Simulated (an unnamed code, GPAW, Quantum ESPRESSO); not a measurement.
# Bands by layer and vacuum level of monolayer Al2O3, part 3 of 8

Aim: the bands that angle-resolved photoemission would see on monolayer Al2O3, and the vacuum level.

unnamed code, Quantum ESPRESSO 7.5 and GPAW 26.7.0; DFT, LDA, plane-wave PAW, default files, scalar-relativistic (the session's first sound run).

So far, gap on the k-mesh (eV): step 2 (the crystal that the slab is cut from) 4.76.

## Step 4: Layer-resolved bands, DOS and potential (continued)

Table of broadened DOS, unweighted empty DOS by E, zero at the valence-band maximum; read off at these points:

```csv
E (eV),"broadened DOS, unweighted empty DOS (states/eV/cell)"
4.00,1.2e-4
4.25,0.00143
4.50,0.00961
4.75,0.0349
5.00,0.0878
5.25,0.134
5.50,0.130
5.75,0.157
6.00,0.219
6.25,0.208
6.50,0.205
6.75,0.324
7.00,0.456
7.25,0.704
7.50,1.23
7.75,1.59
8.00,1.54
8.25,1.51
8.50,1.72
8.75,2.15
9.00,2.86
9.25,3.19
9.50,2.92
9.75,2.69
10.00,2.40
10.25,2.25
10.50,2.90
10.75,3.56
11.00,3.18
```

The spectra weight each projected shell by its atomic cross section (Dirac–Hartree–Slater) and angular factor, for unpolarised light with the analyser at 60° from the beam. Broadening, on top of any smearing of the DOS itself: a Gaussian of 0.6 eV and a Lorentzian of 0.05 eV plus 0.05 times the binding energy (full widths), Fermi edge at 300 K. Each atom is damped by exp[−depth/(λ cos θ)], θ = 60° from the normal, λ from the universal curve. Curves are cut 10 eV under the photon energy, above any shell that the free atom's threshold puts out of reach, or at the lower edge of the window: 11.2 eV at 21.2 eV, 20.5 eV at 150 eV, 20.5 eV at 900 eV, 20.5 eV at 1486.7 eV and 20.5 eV at 9251.7 eV. Dipole terms alone, which is rough above 3 keV; no background, satellites or final-state effects.

How the area divides among the shells (%):

```csv
shell,21.2 eV,150 eV,900 eV,1486.7 eV,9251.7 eV
O 2s,0.0,31.5,70.8,77.4,86.2
O 2p,99.5,65.5,22.8,15.3,2.8
Al 3s,0.3,1.2,4.5,5.8,10.5
Al 3p,0.2,1.8,1.9,1.5,0.5
```

Regions along c: top from 10.9 to 15.6 Å, middle from 8.9 to 10.2 Å. The top region's edge passes close to a layer, so the weights are only a guide.

States with weight above 0.08 nearest the zero at K of the zone, within the window kept, -5.5 to 8.5 eV (levels that the program groups as degenerate share a row):

```csv
E (eV),"weight, total","weight, top","weight, middle"
-5.29,1.00,0.29,0.20
-4.33,1.00,0.08,0.67
-4.15,1.00,0.46,0.01
-3.93,1.00,0.46,0.02
-2.90,1.00,0.32,0.33
-1.29,1.00,0.20,0.46
-1.15,1.00,0.41,0.02
-0.01,1.00,0.35,0.22
```

States with weight above 0.08 nearest the zero at Γ of the zone, within the window kept, -5.5 to 8.5 eV (levels that the program groups as degenerate share a row):

```csv
E (eV),"weight, total","weight, top","weight, middle"
-4.98,1.00,0.15,0.37
-2.11,1.00,0.39,0.07
-1.70,2.00,0.67,0.51
-1.41,2.00,0.95,0.00
-0.68,2.00,0.28,1.33
-0.28,1.00,0.32,0.24
4.88,1.00,0.17,0.48
7.26,1.00,0.43,0.08
7.48,1.00,0.35,0.21
8.47,1.00,0.16,0.02
```

States with weight above 0.08 nearest the zero at M of the zone, within the window kept, -5.5 to 8.5 eV (levels that the program groups as degenerate share a row):

```csv
E (eV),"weight, total","weight, top","weight, middle"
-4.49,1.00,0.36,0.22
-2.77,1.00,0.26,0.37
-2.25,1.00,0.23,0.35
-2.12,1.00,0.47,0.00
-1.10,1.00,0.22,0.53
-0.85,1.00,0.34,0.18
-0.59,1.00,0.38,0.12
7.64,1.00,0.05,0.66
```

The largest force component on a free atom is 0.078 eV/Å. The relaxation held a dispersion term that this run leaves out, so the two needn't agree; the term doesn't enter the levels.

## Step 5: With PBEsol

This step: DFT, PBEsol, plane-wave PAW, default files, scalar-relativistic (unnamed code).

The run is repeated with PBEsol on the same cell, to see how much the levels hang on the functional.

Contents of input.yaml:

```yaml
crystal:
  lattice:
    - [2.8843249482, 0.0, 0.0]
    - [-1.4421624741, 2.4978986779, 0.0]
    - [0.0, 0.0, 19.1514369887]
  atoms:
    - { symbol: O, position: [0.3333333333, 0.6666666667, 0.6049695548] }
    - { symbol: Al, position: [0.0, 0.0, 0.571326808] }
    - { symbol: O, position: [0.6666666667, 0.3333333333, 0.5] }
    - { symbol: Al, position: [0.0, 0.0, 0.428673192] }
    - { symbol: O, position: [0.3333333333, 0.6666666667, 0.3950304452] }
kpoints:
  mp_grid: { grid: [12, 12, 1] }
scf:
  occupations: { method: fermi_dirac, width: 0.02 }
  n_extra_bands: 8
hamiltonian:
  xc: pbesol
  pseudopotentials: { kind: paw }
output:
  forces: true
  write_potential: true
  volumetric_format: []
  eigenstates:
    kpoints:
      - [0.33333333, 0.33333333, 0.0]
      - [0.31666667, 0.31666667, 0.0]
      - [0.3, 0.3, 0.0]
      - [0.28333333, 0.28333333, 0.0]
      - [0.26666667, 0.26666667, 0.0]
      - [0.25, 0.25, 0.0]
      # [... 40 more points ...]
      - [0.36666667, 0.26666667, 0.0]
      - [0.35, 0.3, 0.0]
    e_range: [-8.0, 6.0]
    unfold:
      supercell_matrix: [[1, 0, 0], [0, 1, 0], [0, 0, 1]]
      layers:
        axis: 3
        edges: [0.186169, 0.429309, 0.465721, 0.534279, 0.570691, 0.813831]
```

The run is started by

```bash
> dft run input.yaml --threads 4 --pin off --max-ram 12288MiB --backend cpu --events-out ev --progress --plain --runs-dir out
```

Numbers of over 12 decimals in the logs are rounded to 6 here.

Log:

```text
[...]
Crystal: 5 atoms, lattice volume = 137.981 Å³
Basis set: ecut = 420 eV, 2717 PW (Γ), exchange–correlation on 40×40×270 points (8 copies of the dense FFT grid, shifted against one another)
Bands: 20, of which v1, the nominal top of the filled ones, is band 12 counted from 1 (11 counted from 0)
Symmetry: 12 space group operations
[...]
k-points: 19 of 144 (time reversal used)
[...]
SCF iter   1: F=—  HF=-2738.256943 eV  |F-HF|=—  |Δ(HF+E_count)|=         —  Δρ=8.83e-3  dr2=8.94e-2  ethr=1.77e-3  ⟨swp⟩=9.4  Hψ=2778  notcnv=0  defer=3
[...]
SCF iter   7: F=-2738.230352 eV  HF=-2738.230352 eV  |F-HF|=2.88e-9  |Δ(HF+E_count)|=   1.65e-6  Δρ=3.63e-6  dr2=1.32e-8  ethr=4.17e-10  ⟨swp⟩=20.8  Hψ=3760  notcnv=0
SCF 1 converged in 7 iterations: F = -2738.230352 eV  dr2 = 1.32e-8
[...]
SCF converged after 7 iterations
Free energy (F): -2738.230352 eV
[...]
Internal energy: -2738.230352 eV  (E = F + TS)
E sigma→0 (E₀):  -2738.230352 eV
Fermi energy:    -0.844974 eV
[...]
--- Forces (eV/Å), atoms counted from 1 ---
  atom   1  O      0.00000000     0.00000000     0.44248313
  atom   2  Al    -0.00000000    -0.00000000    -0.04730325
  atom   3  O     -0.00000000    -0.00000000     0.00000000
  atom   4  Al    -0.00000000    -0.00000000     0.04730325
  atom   5  O      0.00000000     0.00000000    -0.44248313
  max |Σ_I F_I| component: 6.29e-16 eV/Å
--- Band table (eV; the first three rows and the last of 19) ---
  k-point 0: bands = [... 8 lower, -4.7171, -3.9851, -3.9851, -3.5789, 1.5591, 3.9318, 4.1366, 4.9533, ... 4 higher]
  k-point 1: bands = [... 8 lower, -4.7693, -4.2214, -4.0024, -3.4314, 1.9748, 4.1191, 4.3524, 5.1612, ... 4 higher]
  k-point 2: bands = [... 8 lower, -4.9088, -4.3716, -4.0649, -3.3085, 2.8908, 4.6125, 4.8596, 5.7353, ... 4 higher]
  k-point 18: bands = [... 8 lower, -6.1980, -4.5988, -4.4775, -3.3250, 6.2158, 6.5672, 7.6539, 9.0124, ... 4 higher]
```

It took 5.9 s on 4 threads of Arm Neoverse V1, shared host; peak memory 0.38 GiB.

This step gave:

```
free energy                                                         : -2738.2304 eV
Fermi energy                                                        : -0.8450 eV
gap on the k-mesh                                                   : 4.868 eV
ionisation potential, upper face                                    : 8.249 eV
upper vacuum level less the lowest empty level (Kohn–Sham affinity) : 3.382 eV
ionisation potential, lower face                                    : 8.249 eV
```

A(k,E), total over k along the path and E. Zero: valence-band maximum.

Values in eV⁻¹, 12 rows by 16 columns, each cell a mean:
```
0.00 0.00 0.17 0.68 0.78 1.48 1.66 1.56 1.27 0.49 0.73 0.74 0.74 0.54 0.01 0.00
0.00 0.01 0.01 0.11 0.68 0.24 0.30 0.23 0.52 0.52 0.08 0.05 0.05 0.03 0.01 0.00
0.01 0.01 0.01 0.02 0.11 0.69 0.57 0.71 0.38 0.04 0.02 0.02 0.02 0.01 0.01 0.01
0.01 0.01 0.01 0.02 0.03 0.07 0.31 0.15 0.04 0.02 0.02 0.01 0.01 0.01 0.01 0.01
0.01 0.02 0.02 0.02 0.03 0.04 0.05 0.04 0.03 0.02 0.02 0.02 0.02 0.02 0.01 0.01
0.03 0.03 0.03 0.03 0.04 0.05 0.05 0.05 0.04 0.04 0.03 0.03 0.03 0.03 0.03 0.03
0.12 0.10 0.10 0.12 0.15 0.15 0.14 0.14 0.15 0.13 0.10 0.08 0.07 0.08 0.10 0.12
0.91 1.29 1.50 1.37 1.21 1.53 1.98 1.75 1.40 1.27 1.34 1.34 1.11 1.12 1.04 0.90
1.50 0.92 0.78 1.37 2.27 3.04 3.50 3.41 2.36 1.93 1.59 1.42 1.64 1.71 1.44 1.52
0.83 1.24 2.06 2.09 2.11 1.95 1.16 1.46 2.34 2.05 1.93 2.13 2.13 1.58 0.99 0.83
1.60 1.64 0.95 1.25 1.11 0.23 0.13 0.15 0.61 1.06 0.99 0.47 0.30 0.77 1.73 1.62
1.40 1.07 1.58 1.36 0.82 0.77 0.75 0.75 0.79 1.17 0.93 0.57 0.75 0.73 0.73 1.36
```
Columns: k along the path (Å⁻¹) from 0 to 3.44; rows upwards: E (eV) from -5.24 to 8.16.

Peaks of A(k,E) at the labelled points: for each region the eleven nearest the zero at most, each over 6 % of that point's highest, and the highest may be left out; weight and spread sum the levels within three half widths or 0.3 eV, so near peaks share levels. Peaks of the spectral function, the first 40 of 53 rows:

```csv
point,weight on,E (eV),A (1/eV),weight near the peak,rms spread of levels (eV)
K,total,-4.14,3.63,3,0.172
K,total,-2.9,2.263,1,0
K,total,-1.24,3.714,2,0.061
K,total,-0.02,2.202,1,0
K,top,-4.1,1.411,0.999,0.132
K,top,-3.98,1.389,0.999,0.132
K,top,-2.9,0.728,0.32,0
K,top,-1.2,1.169,0.61,0.057
K,top,-0.02,0.771,0.351,0
K,middle,-4.36,1.456,0.699,0.071
K,middle,-2.9,0.728,0.331,0
K,middle,-1.3,1.005,0.475,0.024
K,middle,-0.02,0.49,0.222,0
Γ,total,-5,2.146,1,0
Γ,total,-2.12,2.828,3,0.206
Γ,total,-1.68,5.53,4,0.143
Γ,total,-1.42,5.489,4,0.143
Γ,total,-0.68,4.789,3,0.191
Γ,total,-0.28,2.782,3,0.191
Γ,total,4.86,2.151,1,0
Γ,total,7.28,3.005,2,0.102
Γ,total,7.4,3.019,2,0.102
Γ,top,-5,0.335,0.154,0
Γ,top,-2.12,1.065,1.057,0.21
Γ,top,-1.68,1.992,1.622,0.141
Γ,top,-1.42,2.4,1.622,0.141
Γ,top,-0.68,0.798,0.601,0.203
Γ,top,-0.28,0.811,0.601,0.203
Γ,top,4.86,0.363,0.166,0
Γ,top,7.26,1.196,0.774,0.102
Γ,middle,-5,0.797,0.373,0
Γ,middle,-1.7,1.167,0.585,0.146
Γ,middle,-0.68,2.917,1.577,0.147
Γ,middle,4.86,1.036,0.486,0
Γ,middle,7.44,0.467,0.264,0.091
M,total,-4.5,2.162,1,0
M,total,-2.78,2.443,1,0
M,total,-2.2,3.772,2,0.066
M,total,-1.08,3.022,2,0.124
M,total,-0.86,3.33,3,0.202
```

From the valence-band maximum. Table of planar mean, electrostatic potential by z:

z (Å), planar mean, electrostatic potential (eV) and a bar from the least value:
```
      0.0        8.3 ##############################
      0.5        8.2 ##############################
      1.0        8.2 ##############################
      1.5        8.2 ##############################
      2.0        8.3 ##############################
      2.5        8.2 ##############################
      3.0        8.2 ##############################
      3.5        8.2 ##############################
      4.0        8.3 ##############################
      4.5        8.2 ##############################
      5.0        8.2 ##############################
      5.5        8.2 ##############################
      6.0        8.1 ##############################
      6.5        7.5 #############################
      7.0        3.0 ######################
      7.5       -8.4 ###
      8.0       -8.2 ###
      8.5       -4.4 #########
      9.0       -2.5 #############
      9.5       -4.9 #########
     10.0       -3.0 ############
     10.5       -4.0 ##########
     11.0       -6.3 ######
     11.5      -10.2 
     12.0       -0.4 ################
     12.5        7.0 ############################
     13.0        8.0 ##############################
     13.5        8.2 ##############################
     14.0        8.2 ##############################
     14.5        8.2 ##############################
     15.0        8.2 ##############################
     15.5        8.3 ##############################
     16.0        8.3 ##############################
     16.5        8.2 ##############################
     17.0        8.2 ##############################
     17.5        8.2 ##############################
     18.0        8.3 ##############################
     18.5        8.2 ##############################
     19.0        8.2 ##############################
```

Levels are drawn here with a half width of 0.15 eV, so heights of A(k,E) don't compare between steps with other widths.

The two runs compared:

```csv
quantity,this run,base run,difference
"ionisation potential, upper face (eV)",8.2493,8.5475,-0.298
upper vacuum level less the lowest empty level (Kohn–Sham affinity) (eV),3.3818,3.6664,-0.285
gap on the k-mesh (eV),4.8675,4.8811,-0.0136
```

One result that differs is the upper vacuum level less the lowest empty level (Kohn–Sham affinity), 3.38 eV against 3.67 eV.

[end of part 3 of 8]

[Logs are printed without paths, hosts, clocks, repeated set-up lines and the standing remarks that a program may print on its own settings, such as how far it seeks lower states.]

[Hosts, paths, dates, database ids (printed as entryN), source tags and the programs' standing remarks are cut or masked in the printed files.]

[Maps of the electrostatic potential energy from the unnamed code leave out the sawtooth potential of an applied field or a dipole correction, so their vacuum need not be flat; work functions include it.]
